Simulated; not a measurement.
## MnO in P6_3mc, not its usual structure: exchange against the Hubbard U, a fit and a prediction

One exchange coupling of MnO in P6_3mc, not its usual structure was computed for several values of U. Fit a simple law to all rows but one, and predict the row left out.

Program: an electronic-structure code. Level of theory: PBEsol with U = 4 eV on Mn d; plane-wave spin-polarised DFT, collinear, default PAW files, exchange couplings from one run's states. Results are calculated unless marked as measured.

In doubt: warnings of the run leave room for a lower electronic state (in some of the runs), so energies may not be the lowest and differences between runs may mislead.

### Step 1. Set-up

Symmetry: P6_3mc, No. 186, hexagonal system. The conventional cell has a = 3.372 Å, b = 3.372 Å, c = 5.386 Å, α = 90.00°, β = 90.00°, γ = 120.00°. Mn has 4 O at 1.96 to 2.08 Å nearest. Nearest to O lie 4 Mn at 1.96 to 2.08 Å. Farther neighbours and most contacts between anions are not listed.

### Step 2. The reference run

input.yaml

```yaml
crystal:
  lattice:
    - [3.3717, 0.0, 0.0]
    - [-3.3717, 5.8399557078, 0.0]
    - [0.0, 0.0, 5.3855]
  atoms:
    - { symbol: Mn, position: [0.3333333333, 0.3333333334, 0.01096], spin: 3.9 }
    - { symbol: Mn, position: [0.3333333333, 0.8333333333, 0.01096], spin: -3.9 }
    - { symbol: Mn, position: [0.6666666667, 0.1666666666, 0.51096], spin: -3.9 }
    - { symbol: Mn, position: [0.6666666667, 0.6666666666, 0.51096], spin: 3.9 }
    - { symbol: O, position: [0.3333333333, 0.3333333334, 0.37547] }
    - { symbol: O, position: [0.3333333333, 0.8333333333, 0.37547] }
    - { symbol: O, position: [0.6666666667, 0.1666666666, 0.87547] }
    - { symbol: O, position: [0.6666666667, 0.6666666666, 0.87547] }
magnetization:
  spin_polarized: true
kpoints:
  mp_grid: { grid: [8, 4, 4] }
  band_path:
    path:
      - [0.0, 0.0, 0.0]
      - [-0.5, 0.5, 0.0]
      - [-0.5, 1.0, 0.0]
      - [0.0, 0.5, 0.0]
      - [0.0, 0.0, 0.0]
      - [0.0, 0.0, -0.5]
      - [-0.5, 0.5, -0.5]
    npoints: 11
hamiltonian:
  xc: pbesol
  hubbard:
    sites: [{ species: Mn, l: d, u_eff: 4.0, starting_ns: occupation_matrices }]
    projectors: ortho-atomic
scf:
  occupations: { method: fermi_dirac, width: 0.05 }
  lower_state_search: "off"
output:
  write_bands: true
  eigenstates:
    nscf_kmesh: { grid: [8, 4, 4] }
    top_band: c63
    exchange_couplings: { magnetic: [{ species: Mn }] }
checkpoint:
  read: ground.run
```

Launch:

```console
dft run input.yaml --threads 4 --pin off --max-ram 8192MiB --backend cpu --events-out ev --progress --plain --runs-dir out
```

Numbers of over 12 decimals in the logs are rounded to 6 here.

What it wrote:

```text
[...]
k-point 1 ↑: bands = [... 38 lower, 8.2761, 8.4667, 8.5757, 8.6695, 10.5122, 12.9314, 13.4935, 13.6633, ... 14 higher]
  k-point 2 ↑: bands = [... 38 lower, 8.4479, 8.4479, 8.6446, 8.6446, 11.9655, 11.9655, 13.4672, 13.4672, ... 14 higher]
  k-point 38 ↓: bands = [... 38 lower, 7.5281, 7.5281, 8.2499, 8.2499, 13.2088, 13.2088, 13.4657, 13.4657, ... 14 higher]
Occupation matrices written to <dir>
[key lines of the parts left out:]
SCF converged after 13 iterations
Magnetization: 0.0000 μB (42.0000 up, 42.0000 down)
Free energy (F): -17714.495556 eV
Fermi energy:    9.278889 eV
```

The job ended after 5.7 min (4 threads of Arm Neoverse V1, shared host; peak memory 1.6 GiB; 23 min of CPU time).

The state is antiferromagnetic, the couplings are taken by the formula for constrained moments, and E = −Σ J_ij e_i·e_j over ordered pairs of unit vectors. The series follows the Mn–Mn pairs at 3.32 Å that are the strongest in this run (other pairs at that distance have -8.98 to -8.98 meV and are not followed). The other runs read the same saved state with another U_eff and converge it again.

### Step 3. The series

| U (eV) | J (meV) | mean-field temperature (K) | largest moment (μB) | cheapest rotation on the mesh | gap |
| --- | --- | --- | --- | --- | --- |
| 0 | -19.48 | 559 | 3.64 | negative | open |
| 2.4 | ? | ? | ? | ? | ? |
| 4 | -9.558 | 286 | 3.89 | not negative | open |
| 5.6 | -7.255 | 222 | 3.94 | not negative | open |

The cheapest rotation is the lowest energy of a small turn of the moments; a negative one marks a state that is not the lowest by its couplings. Wanted: J at U = 2.4 eV.

### Step 4. The fit

As a first guess: antiferromagnetic exchange by virtual hops, direct or through an anion, goes as t²/(U + Δ) in its simplest form, with a hopping t and an offset Δ that U does not change. Then 1/|J| is a straight line in U: 1/|J| = a + b U.

| x = U | y = 1/\|J\| | x − x̄ | y − ȳ | fit |
| --- | --- | --- | --- | --- |
| 0 | 0.05133 | -3.20 | -0.0466 | 0.04981 |
| 4 | 0.1046 | 0.800 | 0.00669 | 0.1100 |
| 5.6 | 0.1378 | 2.4 | 0.0399 | 0.1340 |

With x̄ = 3.200 and ȳ = 0.09793, least squares gives b = Σ(x − x̄)(y − ȳ)/Σ(x − x̄)² = 0.01504 and a = ȳ − b x̄ = 0.04981. At x = 2.4 the line gives y = 0.08590, so J = -11.6 meV.

### Step 5. Results

* J predicted by the fit: -11.6 meV
* J of the withheld run: -12.7 meV
* mean-field temperature of the withheld run: 372 K
* largest moment of the withheld run: 3.82 μB
* its cheapest rotation and gap: not negative, open

**Reading.** The fit predicts -11.6 meV, and the withheld run gave -12.7 meV: a miss of 8.5 %. The line holds the rows used within 5 % of J. No offset Δ is read from this fit. In 3 of the 4 runs the program gave no Tyablikov temperature (state not lowest, unstable interpolation and mean unsettled). Where the cheapest rotation is negative the state is not the lowest by its own couplings, or nearly so, and the mean-field temperature can be that of another order; the fit is made on J alone.

What this leaves open: Temperatures are mean-field values for classical spins, which lie above the model's own transition. Against total energies, these couplings put the other orders at 19 meV («antiferro q=(0,1/2,1/2) +−+−», self-consistent 19), 31 meV («antiferro +−», self-consistent 33), 40 meV («antiferro q=(0,1/2,0) +−+−», self-consistent 39), 88 meV («antiferro q=(0,0,1/2) +−+−», self-consistent 90) and 143 meV («ferro ++», self-consistent 146) a magnetic atom above «antiferro q=(0,1/2,0) +−−+» (free energies at a smearing of 0.05 eV; pairs out to 8.3 Å, the last 1 Å of which moves the sums by up to 0.12 meV; q in fractions of the reciprocal vectors of the smallest cell). The cell is a database entry; whether it is the phase that this substance takes at low temperature was not checked, so the results belong to this structure alone. The program's own search for lower states was off in the run that this rests on.

[Logs and program files are shortened in this print: banners, set-up blocks, solver, clock and traceback lines can be left out without a mark of their own.]

[Logs are printed without paths, hosts, clocks, repeated set-up lines and the standing remarks that a program may print on its own settings, such as how far it seeks lower states.]

[Hosts, paths, dates, database ids (printed as entryN), source tags and the programs' standing remarks are cut or masked in the printed files.]

[Where a cell is said to come from a database of computed structures, the database is the Materials Project.]
